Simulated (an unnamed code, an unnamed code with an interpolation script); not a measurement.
# Al2HgS4 (I-4): quasiparticle bands by Wannier interpolation, part 2 of 3

Wanted: quasiparticle gap and band widths of Al2HgS4 (I-4) over the whole zone.

unnamed code; LDA, Wannier functions and G0W0, plane waves, PAW. Known limits of the many-body steps: not at the basis limit; no spin-orbit coupling.

So far. Step 2 (LDA bands): The gap is direct, at Γ.

### 3. Wannier functions (Al:3s Al:3p Hg:6s Hg:5d S:3p) on 8×8×8

Localised functions give a small Hamiltonian that interpolates between mesh points at no cost.

This step: maximally localised Wannier functions, LDA, plane waves, PAW; PAW set soft_1.

The input, input.yaml:

```yaml
crystal:
  lattice:
    - [-2.744, 2.744, 5.13]
    - [2.744, -2.744, 5.13]
    - [2.744, 2.744, -5.13]
  atoms:
    - { symbol: Al, position: [0.5, 0.5, 0.0] }
    - { symbol: Al, position: [0.75, 0.25, 0.5] }
    - { symbol: Hg, position: [0.0, 0.0, 0.0] }
    - { symbol: S, position: [0.397, 0.417, 0.54] }
    - { symbol: S, position: [0.583, 0.123, 0.98] }
    - { symbol: S, position: [0.877, 0.857, 0.46] }
    - { symbol: S, position: [0.143, 0.603, 0.02] }
kpoints:
  mp_grid: { grid: [4, 4, 4] }
hamiltonian:
  xc: lda
  pseudopotentials: { kind: paw, paw: { folder: soft_1 }, xc_functional: pbe }
scf:
  occupations: { method: fixed }
  n_extra_bands: 82
output:
  wannier:
    kmesh: [8, 8, 8]
    projections:
      - { species: Al, l: s, shell: 3 }
      - { species: Al, l: p, shell: 3 }
      - { species: Hg, l: s, shell: 6 }
      - { species: Hg, l: d, shell: 5 }
      - { species: S, l: p, shell: 3 }
    minimise: true
    write_hr: true
    seedname: w
    conv_tol: 1.0e-06
    max_iter: 20000
    stability_check: false
    disentanglement:
      window: [-1.42, 15.23]
      frozen_window: [-1.42, 9.98]
      conv_tol: 1.0e-08
```

On the command line:

```
$ dft run input.yaml --threads 2 --pin off --max-ram 92160MiB --backend cuda --events-out ev --progress --plain --runs-dir out --devices 1 --max-vram 13GiB
```

Numbers of over 12 decimals in the logs are rounded to 6 here.

The log of the run:

```text
[...]
GPUs: using 1 of 1 available (devices: 1).
[...]
GPU FFT provider: cuFFT
GPU libraries: cuBLAS 13.8.2, cuFFT 12.4.0, cuSOLVER 12.3.4
Crystal: 7 atoms, lattice volume = 154.506 Å³
Basis set: ecut = 420 eV, 3001 PW (Γ)
Bands: 107, of which v1, the nominal top of the filled ones, is band 25 counted from 1 (24 counted from 0)
Symmetry: 4 space group operations
[...]
k-points: 14 of 64 (time reversal used)
[...]
GPU buffer pool allocated for 91125 grid points (all kernels)
[...]
SCF iter   1: F=—  HF=-18034.394416 eV  |F-HF|=—  |Δ(HF+E_count)|=         —  Δρ=3.41e-2  dr2=1.92e0  ethr=3.10e-3  ⟨swp⟩=4.0  Hψ=5284  notcnv=0  defer=1111
[...]
SCF iter   8: F=-18033.721450 eV  HF=-18033.721450 eV  |F-HF|=6.18e-11  |Δ(HF+E_count)|=   1.11e-8  Δρ=3.00e-6  dr2=1.59e-8  ethr=2.00e-10  ⟨swp⟩=14.5  Hψ=12841  notcnv=0
SCF 1 converged in 8 iterations: F = -18033.721450 eV  dr2 = 1.59e-8
[...]
NSCF: frozen V_eff on 14 k-points
the band table was solved once the SCF had ended and its energy, with any forces and stress, was formed, with the checks that follow a solve (5904 applications of the Hamiltonian). They found nothing against the state; the energy, forces and stress were not computed again (output.eigenvalues in the input reference)
[...]
the Wannier pass solved 80 of the 512 points of its mesh, and has the states at the others by symmetry: states obtained by the crystal's operations at points that were solved too leave a residual of 6.85e-13 eV (read by the count's bands and the next), within 1.11e-5 eV
SCF converged after 8 iterations
Free energy (F): -18033.721450 eV
[...]
Internal energy: -18033.721450 eV  (E = F + TS)
E sigma→0 (E₀):  -18033.721450 eV
Fermi energy:    4.951471 eV
[...]
--- Band table (eV; the first three rows and the last of 14) ---
  k-point 0: bands = [... 21 lower, 3.4623, 4.8773, 4.9515, 4.9515, 6.9780, 8.2393, 8.6734, 10.5920, ... 78 higher]
  k-point 1: bands = [... 21 lower, 3.8534, 4.0622, 4.5724, 4.8606, 8.1613, 8.9193, 9.6439, 10.2346, ... 78 higher]
  k-point 2: bands = [... 21 lower, 4.4246, 4.4568, 4.7400, 4.8528, 7.5430, 8.7636, 9.7372, 10.0817, ... 78 higher]
  k-point 13: bands = [... 21 lower, 3.8953, 4.0031, 4.3513, 4.3513, 7.7969, 8.3623, 8.3623, 9.0581, ... 78 higher]
Wannier search: line search 1 of at most 20000: gauge-dependent spread (as the search counts it) 16.5327480 Å², largest recent change 1.4e0 Å² against conv_tol 1.0e-6 Å², 0 stops escaped
[...]
```

Run time: 2.9 min. Hardware: 1 × NVIDIA H100 80GB HBM3 (shared by 6 runs) with 2 threads of AMD EPYC 7R13 (Zen 3), shared host; peak memory 2 GiB.

Numbers from this step:

```
gauge-invariant spread     : 59.45 Å²
diagonal spread            : 0.08934 Å²
off-diagonal spread        : 6.143 Å²
total spread               : 65.69 Å²
least projectability       : 0.2404
localisation steps         : 5760
disentanglement steps      : 345
r.m.s. interpolation error : 8.52e-4 eV
r.m.s. error near the gap  : 0.001222 eV
```

Near the gap the model misses directly solved bands by 1.2 meV r.m.s. and by 15 meV at most in the window tested. This tests the starting bands, not the corrections carried with them.

Wannier functions, by row:

| function | x (Å) | y (Å) | z (Å) | spread (Å²) | nearest atom | distance (Å) |
| --- | --- | --- | --- | --- | --- | --- |
| 1 | 0.387 | 0.699 | 4.497 | 4.076 | Al1 | 1.02 |
| 2 | -0.468 | 3.312 | 3.27 | 4.074 | Al2 | 1.019 |
| 3 | -0.699 | 0.387 | 5.763 | 4.076 | Al1 | 1.02 |
| 4 | 0.699 | -0.387 | 5.763 | 4.076 | Al1 | 1.02 |
| 5 | -0.387 | -0.699 | 4.497 | 4.076 | Al1 | 1.02 |
| 6 | 0.568 | 3.212 | 1.86 | 4.074 | Al2 | 1.019 |
| 7 | -0.568 | 2.276 | 1.86 | 4.074 | Al2 | 1.019 |
| 8 | 0.468 | 2.176 | 3.27 | 4.074 | Al2 | 1.019 |
| 9 | 0 | 0 | 0 | 3.426 | Hg3 | 0 |
| 10 | 0 | 0 | 0 | 0.774 | Hg3 | 0 |
| 11 | 0 | 0 | -0.012 | 0.952 | Hg3 | 0.012 |
| 12 | 0 | 0 | 0.012 | 0.952 | Hg3 | 0.012 |
| 13 | 0 | 0 | 0 | 0.775 | Hg3 | 0 |
| 14 | 0 | 0 | 0 | 0.981 | Hg3 | 0 |
| 15 | 1.544 | 1.351 | 1.491 | 1.974 | S4 | 0.114 |
| 16 | 1.545 | 1.441 | 1.378 | 2.118 | S4 | 0.032 |
| 17 | 1.481 | 1.379 | 1.336 | 2.215 | S4 | 0.101 |
| 18 | 1.351 | 3.944 | -1.491 | 1.974 | S5 | 0.114 |
| 19 | 1.379 | 4.007 | -1.336 | 2.215 | S5 | 0.101 |
| 20 | 1.441 | 3.943 | -1.378 | 2.118 | S5 | 0.032 |
| 21 | 1.2 | 1.393 | 6.621 | 1.974 | S6 | 0.114 |
| 22 | 1.199 | 1.303 | 6.508 | 2.118 | S6 | 0.032 |
| 23 | 1.263 | 1.365 | 6.466 | 2.215 | S6 | 0.101 |
| 24 | 1.393 | -1.2 | 3.639 | 1.974 | S7 | 0.114 |
| 25 | 1.365 | -1.263 | 3.794 | 2.215 | S7 | 0.101 |
| 26 | 1.303 | -1.199 | 3.752 | 2.118 | S7 | 0.032 |

Frozen up to 5.03 eV; above it the model need not follow the bands. The electronic bands at the labelled points (eV, zero at the valence-band top):

| point | band 22 | band 23 | band 24 | band 25 | band 26 | band 27 | band 28 | band 29 |
| --- | --- | --- | --- | --- | --- | --- | --- | --- |
| Γ | -1.49 | -0.07 | 0.00 | 0.00 | 2.03 | 3.29 | 3.72 | 5.68 |
| halfway | -1.10 | -0.89 | -0.38 | -0.09 | 3.21 | 3.97 | 4.69 | 5.32 |
| X | -0.53 | -0.49 | -0.21 | -0.10 | 2.59 | 3.81 | 4.79 | 5.17 |
| halfway | -0.55 | -0.50 | -0.32 | -0.19 | 2.71 | 3.91 | 4.70 | 5.19 |
| P | -0.58 | -0.51 | -0.43 | -0.27 | 2.83 | 4.03 | 4.61 | 5.23 |
| halfway | -0.94 | -0.72 | -0.41 | -0.25 | 3.35 | 4.26 | 4.64 | 5.27 |
| N | -1.16 | -0.92 | -0.61 | -0.18 | 3.93 | 4.57 | 4.78 | 5.12 |
| halfway | -1.19 | -0.91 | -0.33 | -0.07 | 3.09 | 4.02 | 4.30 | 4.85 |
| Γ | -1.49 | -0.07 | 0.00 | 0.00 | 2.03 | 3.29 | 3.72 | 5.68 |
| halfway | -1.23 | -0.68 | -0.34 | -0.34 | 2.71 | 3.66 | 4.00 | 4.33 |
| M | -1.06 | -0.95 | -0.60 | -0.60 | 2.85 | 3.41 | 3.41 | 4.11 |
| halfway | -1.18 | -0.84 | -0.65 | -0.34 | 3.16 | 3.53 | 3.66 | 4.43 |
| S | -1.29 | -1.10 | -0.37 | -0.12 | 3.68 | 3.97 | 4.31 | 5.02 |
| jump to S0 | -1.29 | -1.10 | -0.37 | -0.12 | 3.68 | 3.97 | 4.31 | 5.02 |
| halfway | -1.24 | -0.81 | -0.47 | -0.16 | 3.39 | 4.27 | 4.55 | 5.28 |
| Γ | -1.49 | -0.07 | 0.00 | 0.00 | 2.03 | 3.29 | 3.72 | 5.68 |
| jump to X | -0.53 | -0.49 | -0.21 | -0.10 | 2.59 | 3.81 | 4.79 | 5.17 |
| halfway | -0.56 | -0.50 | -0.32 | -0.09 | 2.69 | 3.87 | 4.90 | 5.21 |
| R | -0.63 | -0.52 | -0.48 | -0.15 | 2.93 | 4.02 | 4.91 | 5.19 |
| jump to G | -0.63 | -0.52 | -0.48 | -0.15 | 2.93 | 4.02 | 4.91 | 5.19 |
| halfway | -0.90 | -0.74 | -0.61 | -0.41 | 3.20 | 3.81 | 3.95 | 4.39 |
| M | -1.06 | -0.95 | -0.60 | -0.60 | 2.85 | 3.41 | 3.41 | 4.11 |

The same for Kohn-Sham, solved directly:

| point | band 22 | band 23 | band 24 | band 25 | band 26 | band 27 | band 28 | band 29 |
| --- | --- | --- | --- | --- | --- | --- | --- | --- |
| Γ | -1.49 | -0.07 | 0.00 | 0.00 | 2.03 | 3.29 | 3.72 | 5.64 |
| X | -0.53 | -0.49 | -0.21 | -0.10 | 2.59 | 3.81 | 4.79 | 5.13 |
| P | -0.58 | -0.51 | -0.43 | -0.27 | 2.83 | 4.03 | 4.61 | 5.16 |
| N | -1.16 | -0.92 | -0.61 | -0.18 | 3.93 | 4.57 | 4.78 | 5.10 |
| Γ | -1.49 | -0.07 | 0.00 | 0.00 | 2.03 | 3.29 | 3.72 | 5.64 |
| M | -1.06 | -0.95 | -0.60 | -0.60 | 2.85 | 3.41 | 3.41 | 4.11 |
| S | -1.29 | -1.10 | -0.37 | -0.12 | 3.68 | 3.97 | 4.31 | 5.02 |
| S0 | -1.29 | -1.10 | -0.37 | -0.12 | 3.68 | 3.97 | 4.31 | 5.02 |
| Γ | -1.49 | -0.07 | 0.00 | 0.00 | 2.03 | 3.29 | 3.72 | 5.64 |
| X | -0.53 | -0.49 | -0.21 | -0.10 | 2.59 | 3.81 | 4.79 | 5.13 |
| R | -0.63 | -0.52 | -0.48 | -0.15 | 2.93 | 4.02 | 4.91 | 5.17 |
| G | -0.63 | -0.52 | -0.48 | -0.15 | 2.93 | 4.02 | 4.91 | 5.17 |
| M | -1.06 | -0.95 | -0.60 | -0.60 | 2.85 | 3.41 | 3.41 | 4.11 |

### 4. G0W0 at every point of the mesh: 4×4×4 mesh, 644 empty bands, screening to 150 eV, PAW set soft_1 files

G0W0 replaces the xc potential by the self-energy, built once from these orbitals. Only a window of levels is corrected, while the sums run over the empty bands that the input names.

This step: G0W0 on LDA, plane waves, PAW; PAW set soft_1.

input.yaml, the sections that differ from step 3:

```yaml
scf:
  occupations: { method: fixed }
gw:
  n_empty_bands: 644
  ecut_chi: 150.0
  qp_bands: [v17, c6]
  screening: { model: contour_deformation }
# crystal, kpoints, hamiltonian: as in step 3
# output: removed
```

The log of the run:

```text
GPUs: using 1 of 1 available (devices: 1).
[...]
GPU FFT provider: cuFFT
GPU libraries: cuBLAS 13.8.2, cuFFT 12.4.0, cuSOLVER 12.3.4
Crystal: 7 atoms, lattice volume = 154.506 Å³
Basis set: ecut = 420 eV, 3001 PW (Γ)
Bands: 32, of which v1, the nominal top of the filled ones, is band 25 counted from 1 (24 counted from 0)
Symmetry: 4 space group operations
[...]
k-points: 14 of 64 (time reversal used)
[...]
GPU buffer pool allocated for 91125 grid points (all kernels)
[...]
SCF iter   1: F=—  HF=-18034.392433 eV  |F-HF|=—  |Δ(HF+E_count)|=         —  Δρ=3.42e-2  dr2=1.93e0  ethr=3.10e-3  ⟨swp⟩=5.8  Hψ=2054  notcnv=0  defer=48
[...]
SCF iter   8: F=-18033.721450 eV  HF=-18033.721450 eV  |F-HF|=3.25e-9  |Δ(HF+E_count)|=   6.33e-8  Δρ=3.71e-6  dr2=2.53e-8  ethr=2.00e-10  ⟨swp⟩=11.8  Hψ=2196  notcnv=0
SCF 1 converged in 8 iterations: F = -18033.721450 eV  dr2 = 2.53e-8
[...]
NSCF: frozen V_eff on 14 k-points, pencils in batches of 32, up to order 128
[...]
G₀W₀ screening: q 1/14
[... further progress lines ...]
[...]
SCF converged after 8 iterations
Free energy (F): -18033.721450 eV
[...]
Internal energy: -18033.721450 eV  (E = F + TS)
E sigma→0 (E₀):  -18033.721450 eV
Fermi energy:    4.951491 eV
[...]
--- Band table (eV; the first three rows and the last of 14) ---
  k-point 0: bands = [... 21 lower, 3.4623, 4.8773, 4.9515, 4.9515, 6.9780, 8.2393, 8.6734, 10.5921, ... 3 higher]
  k-point 1: bands = [... 21 lower, 3.8535, 4.0622, 4.5724, 4.8606, 8.1614, 8.9193, 9.6439, 10.2347, ... 3 higher]
  k-point 2: bands = [... 21 lower, 4.4246, 4.4568, 4.7400, 4.8528, 7.5431, 8.7636, 9.7372, 10.0817, ... 3 higher]
  k-point 13: bands = [... 21 lower, 3.8953, 4.0031, 4.3513, 4.3513, 7.7969, 8.3623, 8.3623, 9.0582, ... 3 higher]
--- G₀W₀: contour deformation, 7 samples at zero and on the imaginary axis and 3 off it, 64 q-points, 644 empty bands' worth ---
  eigenvalues of the whole cell's RPA ε∞ on this k-mesh (on a slab, of 1 + 4πα/V) = 5.7487, 6.2304, 6.2304; static W/v taken at q = 0 is 0.164562
  bands read: the sum over 669 bands ends inside a degenerate multiplet in 1 slot, whose members it reads at an even weight; the widest, k=13: bands 669 to 670 (counted from 1) at 1/2 each
    ik  band        ε_KS         Σx   Σc(E_QP)       V_xc       Z   E_QP_lin       E_QP  E_QP is
     0     9     -1.0674   -27.4909     4.9318   -21.6185  0.7105    -2.0248    -2.0080  root
     0    10     -0.9469   -31.7366     5.3294   -25.4581  0.7161    -1.9200    -1.8960  root
     0    11     -0.7857   -32.8937     5.3849   -26.5292  0.7209    -1.7915    -1.7652  root
     0    12     -0.7857   -32.8937     5.3849   -26.5292  0.7209    -1.7915    -1.7652  root
     0    13     -0.7831   -32.6189     5.3387   -26.2462  0.7256    -1.8425    -1.8170  root
     0    14      0.0787   -23.1564     3.9598   -18.4163  0.7127    -0.7158    -0.7016  root
     0    15      0.3620   -18.9905     3.2985   -15.0634  0.7117    -0.2730    -0.2667  root
     0    16      1.7936   -18.5543     3.0208   -14.8075  0.7079     1.0535     1.0676  root
     0    17      1.9624   -17.3353     2.7864   -13.7732  0.7186     1.1684     1.1867  root
     0    18      1.9624   -17.3353     2.7864   -13.7732  0.7186     1.1684     1.1867  root
     0    19      2.1031   -17.9594     3.2175   -14.0241  0.6889     1.3609     1.3853  root
     0    20      2.9660   -19.2378     2.7818   -15.6408  0.7337     2.1330     2.1508  root
     0    21      3.4623   -17.7154     2.4180   -14.5773  0.7341     2.7285     2.7422  root
     0    22      3.4623   -17.7154     2.4180   -14.5773  0.7341     2.7285     2.7422  root
[...]
13    27      8.3623    -6.7835    -3.8142   -11.0663  0.7964     8.8336     8.8308  root
    13    28      8.3623    -6.7835    -3.8142   -11.0663  0.7964     8.8336     8.8308  root
    13    29      9.0582    -7.8828    -4.1557   -12.7413  0.7812     9.7682     9.7609  root
    13    30      9.5146    -7.2517    -4.1185   -11.8794  0.7883    10.0277    10.0237  root
    13    31      9.5854    -7.3773    -4.3187   -12.3937  0.7817    10.2908    10.2830  root
```

Wall time 1.7 min (1 × NVIDIA H100 80GB HBM3 (shared by 6 runs) with 2 threads); peak memory 2.2 GiB; 2.7 min of CPU time.

This step gave:

* bands summed: 669
* RPA ε∞ on this mesh (eigenvalues): 5.749, 6.230, 6.230
* plane waves in the screening matrix: 639
* q-points in the mesh: 64
* G0W0 gap on the mesh: 3.274 eV
* k of the valence top: 0, 0, 0
* k of the conduction bottom: 0, 0, 0
* starting gap on the mesh: 2.027 eV
* Z at the valence top: 0.7553
* Z at the conduction bottom: 0.7876
* least direct G0W0 gap on the computed points: 3.274 eV

The gap on the mesh goes from 2.03 eV to 3.27 eV, a correction of +1.25 eV. Between the two edge states, bare exchange in place of the xc potential would open the gap by 6.83 eV, and correlation takes back 5.58 eV.

### 5. Interpolating the corrections

A script adds the corrections, carried to the Wannier functions and back, to the LDA levels, along the path and on a 13×13×13 mesh.

* G0W0 gap over the zone: 3.274 eV
* valence top at: Γ
* conduction bottom at: Γ
* starting gap over the zone: 2.027 eV
* least direct G0W0 gap: 3.274 eV
* G0W0 gap on the mesh: 3.274 eV
* valence width, start: 6.226 eV
* valence width, G0W0: 6.444 eV
* gap by a rigid shift: 3.274 eV

Levels solved directly plus the interpolated quasiparticle correction. Limits: finite bands, cutoff and mesh; no spin-orbit coupling. The quasiparticle bands at the labelled points (eV, zero at the valence-band top of each set):

| point | band 22 | band 23 | band 24 | band 25 | band 26 | band 27 | band 28 |
| --- | --- | --- | --- | --- | --- | --- | --- |
| Γ | -1.50 | -0.07 | 0.00 | 0.00 | 3.27 | 4.44 | 5.08 |
| halfway | -1.13 | -0.89 | -0.40 | -0.10 | 4.50 | 5.26 | 6.05 |
| X | -0.60 | -0.45 | -0.19 | -0.11 | 3.92 | 5.19 | 6.18 |
| halfway | -0.62 | -0.45 | -0.29 | -0.22 | 4.03 | 5.30 | 6.09 |
| P | -0.65 | -0.46 | -0.38 | -0.30 | 4.15 | 5.42 | 5.99 |
| halfway | -0.96 | -0.74 | -0.41 | -0.25 | 4.69 | 5.65 | 5.99 |
| N | -1.19 | -0.93 | -0.61 | -0.19 | 5.29 | 5.91 | 6.11 |
| halfway | -1.23 | -0.90 | -0.33 | -0.08 | 4.36 | 5.22 | 5.67 |
| Γ | -1.50 | -0.07 | 0.00 | 0.00 | 3.27 | 4.44 | 5.08 |
| halfway | -1.25 | -0.65 | -0.33 | -0.33 | 3.97 | 4.88 | 5.35 |
| M | -1.12 | -0.91 | -0.57 | -0.57 | 4.17 | 4.59 | 4.59 |
| halfway | -1.22 | -0.87 | -0.64 | -0.30 | 4.48 | 4.72 | 4.90 |
| S | -1.34 | -1.15 | -0.37 | -0.11 | 5.01 | 5.23 | 5.65 |
| jump to S0 | -1.34 | -1.15 | -0.37 | -0.11 | 5.01 | 5.23 | 5.65 |
| halfway | -1.28 | -0.82 | -0.48 | -0.17 | 4.68 | 5.50 | 5.93 |
| Γ | -1.50 | -0.07 | 0.00 | 0.00 | 3.27 | 4.44 | 5.08 |
| jump to X | -0.60 | -0.45 | -0.19 | -0.11 | 3.92 | 5.19 | 6.18 |
| halfway | -0.61 | -0.46 | -0.33 | -0.08 | 4.01 | 5.25 | 6.27 |
| R | -0.66 | -0.52 | -0.49 | -0.13 | 4.23 | 5.38 | 6.25 |
| jump to G | -0.66 | -0.52 | -0.49 | -0.13 | 4.23 | 5.38 | 6.25 |
| halfway | -0.95 | -0.77 | -0.58 | -0.37 | 4.50 | 5.08 | 5.18 |
| M | -1.12 | -0.91 | -0.57 | -0.57 | 4.17 | 4.59 | 4.59 |

The same for LDA:

| point | band 22 | band 23 | band 24 | band 25 | band 26 | band 27 | band 28 |
| --- | --- | --- | --- | --- | --- | --- | --- |
| Γ | -1.49 | -0.07 | 0.00 | 0.00 | 2.03 | 3.29 | 3.72 |
| X | -0.53 | -0.49 | -0.21 | -0.10 | 2.59 | 3.81 | 4.79 |
| P | -0.58 | -0.51 | -0.43 | -0.27 | 2.83 | 4.03 | 4.61 |
| N | -1.16 | -0.92 | -0.61 | -0.18 | 3.93 | 4.57 | 4.78 |
| Γ | -1.49 | -0.07 | 0.00 | 0.00 | 2.03 | 3.29 | 3.72 |
| M | -1.06 | -0.95 | -0.60 | -0.60 | 2.85 | 3.41 | 3.41 |
| S | -1.29 | -1.10 | -0.37 | -0.12 | 3.68 | 3.97 | 4.31 |
| S0 | -1.29 | -1.10 | -0.37 | -0.12 | 3.68 | 3.97 | 4.31 |
| Γ | -1.49 | -0.07 | 0.00 | 0.00 | 2.03 | 3.29 | 3.72 |
| X | -0.53 | -0.49 | -0.21 | -0.10 | 2.59 | 3.81 | 4.79 |
| R | -0.63 | -0.52 | -0.48 | -0.15 | 2.93 | 4.02 | 4.91 |
| G | -0.63 | -0.52 | -0.48 | -0.15 | 2.93 | 4.02 | 4.91 |
| M | -1.06 | -0.95 | -0.60 | -0.60 | 2.85 | 3.41 | 3.41 |

Minima of the lowest conduction band, from levels solved directly at the displaced points, plus the interpolated correction; masses are left empty at degenerate points, on flat bands and where the interpolated correction rules the curvature; G0W0 masses are rough. Conduction valleys, by row:

| point | k (reciprocal lattice) | valleys in the zone | G0W0 level above the valence top (eV) | LDA level above the valence top (eV) | G0W0 principal masses (m_e) | LDA principal masses (m_e) |
| --- | --- | --- | --- | --- | --- | --- |
| Γ | 0.000 0.000 0.000 | 1 | 3.274 | 2.027 | 0.216 0.216 0.414 | 0.199 0.199 0.320 |
| X | 0.000 0.000 -0.500 | 2 | 3.921 | 2.592 | 0.199 0.537 0.663 | 0.206 0.465 0.630 |
| M | -0.500 -0.500 -0.500 | 1 | 4.175 | 2.845 | - | 0.440 0.440 1.299 |

Second differences of levels solved directly at the displaced points, plus the interpolated correction, at the quasiparticle band edges; no spin-orbit coupling; left empty where the band is flat or the interpolated correction rules the curvature. Effective masses, by row:

| carrier | point | Cartesian direction | band | LDA mass (m_e) | G0W0 mass (m_e) |
| --- | --- | --- | --- | --- | --- |
| hole | Γ | 100 | 25 | 1.146 | 1.154 |
| hole | Γ | 100 | 24 | 0.224 | 0.245 |
| hole | Γ | 010 | 25 | 1.146 | 1.154 |
| hole | Γ | 010 | 24 | 0.224 | 0.245 |
| hole | Γ | 001 | 25 | 0.865 | 0.949 |
| hole | Γ | 001 | 24 | 0.865 | 0.95 |
| hole | Γ | 110 | 24 | 0.194 | 0.203 |
| hole | Γ | 111 | 24 | 0.261 | 0.275 |
| electron | Γ | 100 | 26 | 0.198 | 0.216 |
| electron | Γ | 010 | 26 | 0.198 | 0.216 |
| electron | Γ | 110 | 26 | 0.198 | 0.216 |
| electron | Γ | 111 | 26 | 0.226 | 0.257 |

Corrections by starting level (eV, on the run's own energy scale, so only their differences matter):

| start | correction |
| --- | --- |
| -6.23 | −0.93 |
| -5.94 | −0.93 |
| -5.76 | −1.01 |
| -5.64 | −1.05 |
| -4.72 | −0.76 |
| -3.54 | −0.68 |
| -2.63 | −0.76 |
| -2.09 | −0.74 |
| -1.46 | −0.73 |
| -1.06 | −0.77 |
| -0.41 | −0.71 |
| -0.07 | −0.72 |
| 2.71 | +0.56 |
| 3.81 | +0.67 |
| 4.51 | +0.68 |
| 5.26 | +0.58 |
| 6.08 | +0.64 |

(Part 2 of 3 ends here.)

[Paths, hosts, dates, memory and timing lines, banners, echoed tables and standing remarks are left out of the program output.]

[Logs are printed without paths, hosts, clocks, repeated set-up lines and the standing remarks that a program may print on its own settings, such as how far it seeks lower states.]

[Runs of the session that timed out or met a known fault of the program may be left out.]

[Hosts, paths, dates, database ids (printed as entryN), source tags and the programs' standing remarks are cut or masked in the printed files.]
